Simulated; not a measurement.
# Angle-resolved view of monolayer PrSbTe, part 2 of 2

Aim: the bands that angle-resolved photoemission would see on monolayer PrSbTe, and the vacuum level. Spin–orbit coupling is left out of the bands unless a step names it.

DFT, LDA+U, plane-wave PAW, default files, scalar-relativistic.

So far, gap on the k-mesh (eV): step 3 (relaxation) 0.151.

In doubt: a part-filled 4f shell, where there is one, can sit in one of many states, so energies may not be the lowest and differences between runs may mislead; derivatives with an open 4f shell can jump between states, which bears on forces and vibrations.

## (4) Bands by layer (continued)

The DOS has structure finer than the step of the table below, so its rows give means over 1 eV, whole bins alone (the curve runs from -30.0 to 1.93 eV). Peaks (eV: height): total -28.6: 51.0, -18.3: 16.4, -17.6: 15.8, -3.8: 15.1; Te 5p -2.1: 4.10, -0.6: 3.61; Sb 5p -4.5: 1.16, -3.4: 1.64, -1.6: 1.89, -0.7: 1.61; Pr 5d -10.0: 1.11, -1.7: 1.91, -0.8: 1.35; Pr 4f -3.8: 12.2.

* holds the states left over by the projection beside any projected weight of its own. The DOS by E, zero at the Fermi level; means over each step; 7 of 11 lines; values in states/eV/cell:

| E (eV) | total | Te 5p | Sb 5p | Pr 5d | Pr 4f | Te 5s | Sb 5s |
| --- | --- | --- | --- | --- | --- | --- | --- |
| -29 | 15.3 | 1.4e-4 | 0.00982 | 0.00564 | 2.9e-4 | 2.6e-5 | 0.00268 |
| -28 | 4.70 | 6.7e-5 | 0.00175 | 0.00217 | 1.0e-4 | 1.2e-5 | 3.8e-4 |
| -27 | 0 | 0 | 0 | 0 | 0 | 0 | 0 |
| -26 | 0 | 0 | 0 | 0 | 0 | 0 | 0 |
| -25 | 0 | 0 | 0 | 0 | 0 | 0 | 0 |
| -24 | 0 | 0 | 0 | 0 | 0 | 0 | 0 |
| -23 | 0 | 0 | 0 | 0 | 0 | 0 | 0 |
| -22 | 0 | 0 | 0 | 0 | 0 | 0 | 0 |
| -21 | 0 | 0 | 0 | 0 | 0 | 0 | 0 |
| -20 | 0 | 0 | 0 | 0 | 0 | 0 | 0 |
| -19 | 0.292 | 0.00410 | 0.00303 | 6.7e-4 | 0 | 0.00361 | 0.00131 |
| -18 | 9.99 | 0.117 | 0.0995 | 0.0222 | 3.6e-4 | 0.0561 | 0.0323 |
| -17 | 1.72 | 0.0154 | 0.0157 | 0.00284 | 1.2e-4 | 0.00295 | 0.00313 |
| -16 | 0 | 0 | 0 | 0 | 0 | 0 | 0 |
| -15 | 0 | 0 | 0 | 0 | 0 | 0 | 0 |
| -14 | 0 | 0 | 0 | 0 | 0 | 0 | 0 |
| -13 | 0 | 0 | 0 | 0 | 0 | 0 | 0 |
| -12 | 0.377 | 0.00188 | 0.0227 | 0.00767 | 6.9e-5 | 0.00973 | 0.257 |
| -11 | 0.832 | 0.00253 | 0.128 | 0.0333 | 5.4e-4 | 0.0468 | 0.510 |
| -10 | 4.78 | 0.0102 | 0.184 | 0.444 | 0.00853 | 3.17 | 0.604 |
| -9 | 1.03 | 0.00116 | 0.155 | 0.0906 | 0.00284 | 0.00772 | 0.742 |
| -8 | 0.508 | 3.1e-4 | 0.108 | 0.0426 | 0.00196 | 5.5e-4 | 0.348 |
| -7 | 0.302 | 1.1e-4 | 0.0650 | 0.0250 | 0.00159 | 9.8e-5 | 0.208 |
| -6 | 0.208 | 5.1e-4 | 0.0631 | 0.0167 | 0.00124 | 4.8e-4 | 0.124 |
| -5 | 0.690 | 0.0111 | 0.550 | 0.0554 | 0.0133 | 0.00473 | 0.0370 |
| -4 | 5.45 | 0.286 | 1.02 | 0.216 | 3.69 | 0.0307 | 0.0649 |
| -3 | 3.53 | 1.19 | 1.13 | 0.548 | 0.263 | 0.0201 | 0.0772 |
| -2 | 7.15 | 3.56 | 1.45 | 1.73 | 0.0571 | 0.0199 | 0.0906 |
| -1 | 5.96 | 3.01 | 1.26 | 1.32 | 0.112 | 0.0376 | 0.0960 |
| 0 | 1.67 | 0.685 | 0.579 | 0.222 | 0.0503 | 0.00599 | 0.0912 |
| 1 | 1.05 | 0.0852 | 0.370 | 0.410 | 0.0537 | 0.00248 | 0.0798 |

Simulated valence spectra by photon energy, shown to 13 eV, since a deeper line would dwarf them at some energies; the 100 % can be that line's tail at the edge; this run's widths, added to any smearing of the DOS itself: Gaussian 0.6 eV, Lorentzian 0.05 eV plus 0.03 an eV of depth. Table of intensity by binding energy, zero at the Fermi level; values in % of the maximum within 13 eV:

| binding energy (eV) | 21.2 eV | 150 eV | 1486.7 eV | 2984.3 eV | 5950 eV |
| --- | --- | --- | --- | --- | --- |
| -1.0 | 0.700 | 0.160 | 1.03 | 1.06 | 0.741 |
| -0.5 | 1.75 | 0.283 | 2.09 | 2.29 | 1.66 |
| 0.0 | 14.9 | 1.56 | 14.3 | 16.5 | 12.2 |
| 0.5 | 62.9 | 5.40 | 54.1 | 61.5 | 44.4 |
| 1.0 | 80.0 | 5.84 | 67.5 | 76.4 | 54.7 |
| 1.5 | 92.9 | 5.50 | 76.5 | 86.4 | 61.1 |
| 2.0 | 97.6 | 5.81 | 80.2 | 90.7 | 64.3 |
| 2.5 | 69.3 | 5.93 | 59.4 | 66.5 | 47.5 |
| 3.0 | 37.7 | 13.7 | 42.7 | 42.7 | 30.0 |
| 3.5 | 37.9 | 74.7 | 84.9 | 53.6 | 30.3 |
| 4.0 | 24.9 | 73.5 | 72.5 | 39.1 | 19.5 |
| 4.5 | 8.38 | 10.9 | 17.6 | 14.6 | 9.81 |
| 5.0 | 5.17 | 2.30 | 8.92 | 9.74 | 7.32 |
| 5.5 | 3.10 | 1.09 | 6.08 | 7.11 | 5.69 |
| 6.0 | 1.29 | 0.706 | 4.47 | 5.57 | 5.03 |
| 6.5 | 0.919 | 0.545 | 4.18 | 5.38 | 5.02 |
| 7.0 | 1.21 | 0.556 | 5.87 | 7.90 | 7.58 |
| 7.5 | 1.22 | 0.548 | 6.37 | 8.65 | 8.36 |
| 8.0 | 1.81 | 0.721 | 9.61 | 13.3 | 13.1 |
| 8.5 | 2.13 | 0.965 | 12.6 | 17.6 | 17.5 |
| 9.0 | 3.11 | 1.80 | 19.9 | 28.0 | 27.9 |
| 9.5 | 5.34 | 5.83 | 42.4 | 58.4 | 58.4 |
| 10.0 | 8.21 | 11.0 | 72.1 | 98.9 | 98.9 |
| 10.5 | 4.07 | 5.10 | 37.0 | 51.1 | 51.1 |
| 11.0 | 1.55 | 1.52 | 15.7 | 22.0 | 21.9 |
| 11.5 | - | 0.827 | 10.9 | 15.4 | 15.3 |
| 12.0 | - | 0.499 | 7.09 | 9.76 | 9.49 |
| 12.5 | - | 0.263 | 4.00 | 5.12 | 4.59 |

Maxima picked by a test of local sharpness, so broad peaks and shoulders can be missing; peaks within 0.45 eV of a curve's cut are left out. Valence peaks, by row:

| photon energy (eV) | binding energy (eV) | height (% of the maximum within 13 eV) | main shell | its share (%) |
| --- | --- | --- | --- | --- |
| 21.2 | 9.95 | 8.352 | Pr 5d | 74.6 |
| 21.2 | 3.6 | 38.38 | Pr 4f | 34.16 |
| 21.2 | 1.8 | 100 | Te 5p | 63.84 |
| 150 | 17.9 | 6.357 | Pr 5p | 95.87 |
| 150 | 9.95 | 11.14 | Te 5s | 92.4 |
| 150 | 3.75 | 100 | Pr 4f | 99.02 |
| 150 | 0.75 | 6.282 | Pr 4f | 49.43 |
| 1487 | 28.6 | 719.8 | Sb 4d | 99.93 |
| 1487 | 17.9 | 198.8 | Pr 5p | 97.68 |
| 1487 | 9.95 | 72.94 | Te 5s | 77.96 |
| 1487 | 3.7 | 100 | Pr 4f | 74.94 |
| 1487 | 1.8 | 82.05 | Te 5p | 58.93 |
| 1487 | 0.85 | 67.93 | Te 5p | 60.08 |
| 2984 | 28.6 | 509.1 | Sb 4d | 99.88 |
| 2984 | 17.9 | 270.3 | Pr 5p | 98.16 |
| 2984 | 9.95 | 100 | Te 5s | 79.27 |
| 2984 | 3.65 | 56.07 | Pr 4f | 42.83 |
| 2984 | 1.8 | 92.75 | Te 5p | 62.51 |
| 2984 | 0.85 | 77 | Te 5p | 63.55 |
| 5950 | 28.6 | 193.2 | Sb 4d | 99.73 |
| 5950 | 17.9 | 225.1 | Pr 5p | 98.36 |
| 5950 | 9.95 | 100 | Te 5s | 80.98 |
| 5950 | 3.5 | 30.37 | Sb 5p | 39.52 |
| 5950 | 1.85 | 65.7 | Te 5p | 65.41 |
| 5950 | 0.85 | 55.28 | Te 5p | 65.4 |

From the Fermi level. The planar mean, electrostatic potential by z:

| z (Å) | planar mean, electrostatic potential (eV) |
| --- | --- |
| 0.0 | 5.45 |
| 0.5 | 5.45 |
| 1.0 | 5.45 |
| 1.5 | 5.45 |
| 2.0 | 5.45 |
| 2.5 | 5.45 |
| 3.0 | 5.45 |
| 3.5 | 5.45 |
| 4.0 | 5.45 |
| 4.5 | 5.44 |
| 5.0 | 5.41 |
| 5.5 | 5.27 |
| 6.0 | 4.72 |
| 6.5 | 2.58 |
| 7.0 | -0.754 |
| 7.5 | -0.751 |
| 8.0 | -8.12 |
| 8.5 | -9.28 |
| 9.0 | -6.00 |
| 9.5 | -0.485 |
| 10.0 | -0.111 |
| 10.5 | -6.74 |
| 11.0 | -11.0 |
| 11.5 | -9.51 |
| 12.0 | -2.88 |
| 12.5 | 0.582 |
| 13.0 | -3.24 |
| 13.5 | -7.83 |
| 14.0 | -10.1 |
| 14.5 | -3.64 |
| 15.0 | -0.403 |
| 15.5 | 0.399 |
| 16.0 | 4.03 |
| 16.5 | 5.08 |
| 17.0 | 5.36 |
| 17.5 | 5.43 |
| 18.0 | 5.45 |
| 18.5 | 5.45 |
| 19.0 | 5.45 |
| 19.5 | 5.45 |
| 20.0 | 5.45 |
| 20.5 | 5.45 |
| 21.0 | 5.45 |
| 21.5 | 5.45 |
| 22.0 | 5.45 |

Sums over each group's atoms; left-over states aren't shared out by site. Site centres, by row:

| group | element | shell | occupied states | centre of occupied part (eV) | centre up to the window's top (eV) |
| --- | --- | --- | --- | --- | --- |
| layer 1 | Te | 5s | 1.708 | -9.875 | -9.846 |
| layer 1 | Te | 5p | 4.417 | -1.968 | -1.896 |
| layer 2 | Pr | 6s | 0.4548 | -6.808 | -6.589 |
| layer 2 | Pr | 5p | 5.794 | -17.92 | -17.92 |
| layer 2 | Pr | 5d | 2.352 | -3.089 | -2.221 |
| layer 2 | Pr | 4f | 2.092 | -3.635 | -3.068 |
| layer 3 | Sb | 5s | 3.241 | -8.667 | -8.206 |
| layer 3 | Sb | 5p | 6.585 | -3.556 | -3.082 |
| layer 3 | Sb | 4d | 19.99 | -28.61 | -28.6 |
| other layers | Pr | 6s | 0.4548 | -6.808 | -6.589 |
| other layers | Pr | 5p | 5.794 | -17.92 | -17.92 |
| other layers | Pr | 5d | 2.352 | -3.089 | -2.221 |
| other layers | Pr | 4f | 2.092 | -3.635 | -3.068 |
| other layers | Te | 5s | 1.708 | -9.875 | -9.846 |
| other layers | Te | 5p | 4.417 | -1.968 | -1.896 |

Window up to 1.9 eV. Shell moments, by row:

| element | shell | occupied states an atom | centre of occupied part (eV) | rms width of occupied part (eV) | centre up to the window's top (eV) | rms width up to the window's top (eV) |
| --- | --- | --- | --- | --- | --- | --- |
| Te | 5s | 1.708 | -9.875 | 1.809 | -9.846 | 1.895 |
| Te | 5p | 4.417 | -1.968 | 2.213 | -1.896 | 2.237 |
| Pr | 6s | 0.4548 | -6.808 | 4.348 | -6.589 | 4.492 |
| Pr | 5p | 5.794 | -17.92 | 0.3774 | -17.92 | 0.3774 |
| Pr | 6p* | 0.2669 | -4.621 | 3.892 | -3.645 | 4.199 |
| Pr | 5d | 2.352 | -3.089 | 3.211 | -2.221 | 3.399 |
| Pr | 4f | 2.092 | -3.635 | 0.7632 | -3.068 | 1.814 |
| Sb | 5s | 1.621 | -8.667 | 3.017 | -8.206 | 3.591 |
| Sb | 5p | 3.292 | -3.556 | 3.335 | -3.082 | 3.445 |
| Sb | 4d | 9.994 | -28.61 | 0.6784 | -28.6 | 0.7625 |

Table of broadened DOS, unweighted empty DOS by E, zero at the Fermi level:

| E (eV) | broadened DOS, unweighted empty DOS (states/eV/cell) |
| --- | --- |
| -0.925 | 2.2e-4 |
| -0.825 | 9.1e-4 |
| -0.725 | 0.00324 |
| -0.625 | 0.01000 |
| -0.525 | 0.0268 |
| -0.425 | 0.0626 |
| -0.325 | 0.128 |
| -0.225 | 0.228 |
| -0.125 | 0.360 |
| -0.025 | 0.504 |
| 0.075 | 0.634 |
| 0.175 | 0.726 |
| 0.275 | 0.772 |
| 0.375 | 0.780 |
| 0.475 | 0.768 |
| 0.575 | 0.761 |
| 0.675 | 0.782 |
| 0.775 | 0.843 |
| 0.875 | 0.945 |
| 0.975 | 1.07 |
| 1.075 | 1.19 |
| 1.175 | 1.29 |
| 1.275 | 1.37 |
| 1.375 | 1.45 |

Recipe: projected DOS times atomic cross section and asymmetry factor (linear light, 10° from the polarisation), occupied states only, Fermi edge at 20 K, a Lorentzian width of 0.05 eV growing by 0.03 eV per eV of binding energy, and a resolution of 0.6 eV. Each atom is damped by exp[−depth/(λ cos θ)], θ = 75° from the normal, λ from the universal curve. Curves are cut 10 eV under the photon energy, above any shell that the free atom's threshold puts out of reach, or at the lower edge of the window: 11.2 eV at 21.2 eV, 30 eV at 150 eV, 30 eV at 1486.7 eV, 30 eV at 2984.3 eV and 30 eV at 5950 eV. A star in tables and legends marks shells that hold the states left over by the projection (0.2 % of the filled ones), a stand-in for orbitals that the files don't project on. Matrix elements of the solid and inelastic losses aren't modelled, nor non-dipole terms, which matter above 3 keV.

Share of each shell in the spectrum's area (%), by photon energy:

| shell | 21.2 eV | 150 eV | 1486.7 eV | 2984.3 eV | 5950 eV |
| --- | --- | --- | --- | --- | --- |
| Te 5s | 0.3 | 9.5 | 3.6 | 5.5 | 9.1 |
| Te 5p | 55.7 | 6.0 | 6.3 | 8.3 | 9.9 |
| Pr 5p | 0.0 | 8.5 | 18.4 | 27.6 | 37.5 |
| Pr 5d | 25.1 | 0.2 | 2.3 | 2.0 | 1.4 |
| Pr 4f | 4.9 | 71.3 | 3.7 | 1.4 | 0.4 |
| Sb 5s | 0.0 | 1.8 | 2.4 | 4.0 | 7.0 |
| Sb 5p | 13.8 | 0.8 | 3.0 | 4.3 | 5.4 |
| Sb 4d | 0.0 | 1.6 | 60.1 | 46.6 | 28.7 |

Cross sections used, in Mb an electron:

| shell | 21.2 eV | 150 eV | 1486.7 eV | 2984.3 eV | 5950 eV |
| --- | --- | --- | --- | --- | --- |
| Te 5s | 0.034 | 0.027 | 8.4e-4 | 2.4e-4 | 6.2e-5 |
| Te 5p | 1.4 | 0.013 | 6.2e-4 | 1.5e-4 | 3.1e-5 |
| Pr 5p | - | 0.031 | 0.0016 | 4.1e-4 | 8.9e-5 |
| Pr 5d | 2.7 | 0.0057 | 5.3e-4 | 8.7e-5 | 1.1e-5 |
| Pr 4f | 0.48 | 0.57 | 0.0012 | 8.1e-5 | 4.4e-6 |
| Sb 5s | 0.016 | 0.023 | 7.3e-4 | 2.0e-4 | 5.3e-5 |
| Sb 5p | 0.97 | 0.010 | 5.0e-4 | 1.2e-4 | 2.4e-5 |
| Sb 4d | - | 0.035 | 0.0043 | 5.9e-4 | 6.1e-5 |

Regions along c: top from 12.4 to 18.7 Å, middle from 9.9 to 12.4 Å.

States with weight above 0.08 nearest the zero at M of the zone, within the window kept, -8.0 to 2.2 eV (levels that the program groups as degenerate share a row):

| E (eV) | weight, total | weight, top | weight, middle | spin |
| --- | --- | --- | --- | --- |
| -3.75 | 2.00 | 1.00 | 0.01 | up |
| -2.45 | 2.00 | 0.91 | 0.17 | up |
| -2.40 | 2.00 | 0.91 | 0.19 | down |
| -2.33 | 2.00 | 1.00 | 0.01 | up |
| -2.27 | 2.00 | 1.00 | 0.01 | down |
| -1.65 | 2.00 | 0.55 | 0.91 | up |
| -1.59 | 2.00 | 0.54 | 0.92 | down |
| -1.32 | 2.00 | 0.94 | 0.12 | up |
| -1.30 | 2.00 | 0.94 | 0.11 | down |
| 2.11 | 2.00 | 0.95 | 0.10 | up |

States with weight above 0.08 nearest the zero at Γ of the zone, within the window kept, -8.0 to 2.2 eV (levels that the program groups as degenerate share a row):

| E (eV) | weight, total | weight, top | weight, middle | spin |
| --- | --- | --- | --- | --- |
| -1.51 | 1.00 | 0.38 | 0.24 | up |
| -1.45 | 1.00 | 0.38 | 0.24 | down |
| -1.02 | 1.00 | 0.40 | 0.21 | up |
| -0.85 | 1.00 | 0.39 | 0.23 | down |
| -0.64 | 2.00 | 0.98 | 0.04 | up |
| -0.62 | 2.00 | 0.99 | 0.03 | down |
| -0.56 | 2.00 | 0.99 | 0.02 | down |
| -0.53 | 2.00 | 0.98 | 0.04 | up |
| 0.43 | 1.00 | 0.47 | 0.06 | up |
| 0.68 | 1.00 | 0.47 | 0.06 | down |

States with weight above 0.08 nearest the zero at X of the zone, within the window kept, -8.0 to 2.2 eV (levels that the program groups as degenerate share a row):

| E (eV) | weight, total | weight, top | weight, middle | spin |
| --- | --- | --- | --- | --- |
| -2.04 | 2.00 | 0.69 | 0.61 | up |
| -1.99 | 2.00 | 0.70 | 0.59 | down |
| -1.76 | 2.00 | 0.90 | 0.21 | up |
| -1.72 | 2.00 | 0.88 | 0.24 | down |
| -0.69 | 2.00 | 0.27 | 1.46 | down |
| -0.69 | 2.00 | 0.28 | 1.43 | up |
| -0.47 | 2.00 | 0.68 | 0.65 | up |
| -0.45 | 2.00 | 0.69 | 0.62 | down |
| 0.01 | 2.00 | 0.49 | 1.02 | up |
| 0.07 | 2.00 | 0.43 | 1.15 | down |

The largest force component on a free atom is 0.160 eV/Å. The relaxation held a dispersion term that this run leaves out, so the two needn't agree; the term doesn't enter the levels. At the Fermi level the DOS is 1.51 states/eV a cell, and on the broadened curves Sb 5p holds 51 % of the total there.

## (5) Other settings

This step: DFT, LDA+U, plane-wave PAW, default files, scalar-relativistic; changed: scf.algorithm = "direct_min", scf.occupations.method = "tetrahedron".

Other settings are tried.

Contents of input.yaml:

```yaml
crystal:
  lattice:
    - [4.1518539001, 0.0, 0.0]
    - [0.0, 4.1518539001, 0.0]
    - [0.0, 0.0, 22.247606715]
  atoms:
    - { symbol: Te, position: [0.0, 0.5, 0.6616329533] }
    - { symbol: Pr, position: [0.5, 0.0, 0.6145700899], spin: 2.0 }
    - { symbol: Sb, position: [0.5, 0.5, 0.5] }
    - { symbol: Sb, position: [0.0, 0.0, 0.5] }
    - { symbol: Pr, position: [0.0, 0.5, 0.3854299101], spin: 2.0 }
    - { symbol: Te, position: [0.5, 0.0, 0.3383670467] }
magnetization:
  spin_polarized: true
kpoints:
  mp_grid: { grid: [10, 10, 1] }
scf:
  occupations: { method: tetrahedron }
  n_extra_bands: 11
  algorithm: direct_min
hamiltonian:
  xc: lda
  pseudopotentials: { kind: paw }
  hubbard:
    projectors: ortho-atomic
    sites: [{ species: Pr, l: f, u_eff: 6 }]
output:
  forces: true
  write_potential: true
  volumetric_format: []
  dos:
    projected: true
    de: 0.05
    e_range: [-30, 12]
    method: { smearing: { sigma: 0.15, scheme: gaussian } }
```

Launch:

```console
$ dft run input.yaml --threads 4 --pin off --max-ram 14336MiB --backend cpu --events-out ev --progress --plain --runs-dir out
```

Elapsed: 0.02 s, on 4 threads of Arm Neoverse V1, shared host; peak memory 0.031 GiB.

The run ended with an error.

The program's message: “Error: inconsistent input (scf.algorithm, scf.occupations.method): direct minimisation with tetrahedron occupations — the free energy that is minimised is that of smeared or fixed occupations, and a t …”

## (6) Outcome

| Quantity | Value |
| --- | --- |
| work function | 5.45 eV |

In words: The Fermi level of monolayer PrSbTe lies 5.45 eV below the vacuum. At 21.2 eV the valence spectrum has its highest listed peaks within 10.8 eV at 1.8 eV (Te 5p) and 3.6 eV (mixed, Pr 4f leading). At 1486.7 eV the valence spectrum has its highest listed peaks within 13 eV at 0.8 eV (Te 5p), 1.8 eV (Te 5p), 3.7 eV (Pr 4f) and 9.9 eV (Te 5s), and the deeper Sb 4d line at 28.6 eV is higher still (without the spin–orbit splitting that a measurement shows). The shell named is the one with most of the intensity, cross sections included, not always the one with most states there. The state is magnetic, reached from one typed start. The structure comes from a computed Materials Project entry, not from a measurement. Band theory can't give the multiplets or the screened and unscreened peaks that open f shells show in photoemission, so the f part is a rough guide. Small or evenly spaced maxima in the DOS and spectra can be ripples of the k-mesh. Spin–orbit coupling is left out, which matters for the heavy atoms here.

[Logs are printed without paths, hosts, clocks, repeated set-up lines and the standing remarks that a program may print on its own settings, such as how far it seeks lower states.]

[Hosts, paths, dates, database ids (printed as entryN), source tags and the programs' standing remarks are cut or masked in the printed files.]

[Maps of the electrostatic potential energy from the program leave out the sawtooth potential of an applied field or a dipole correction, so their vacuum need not be flat; work functions include it.]
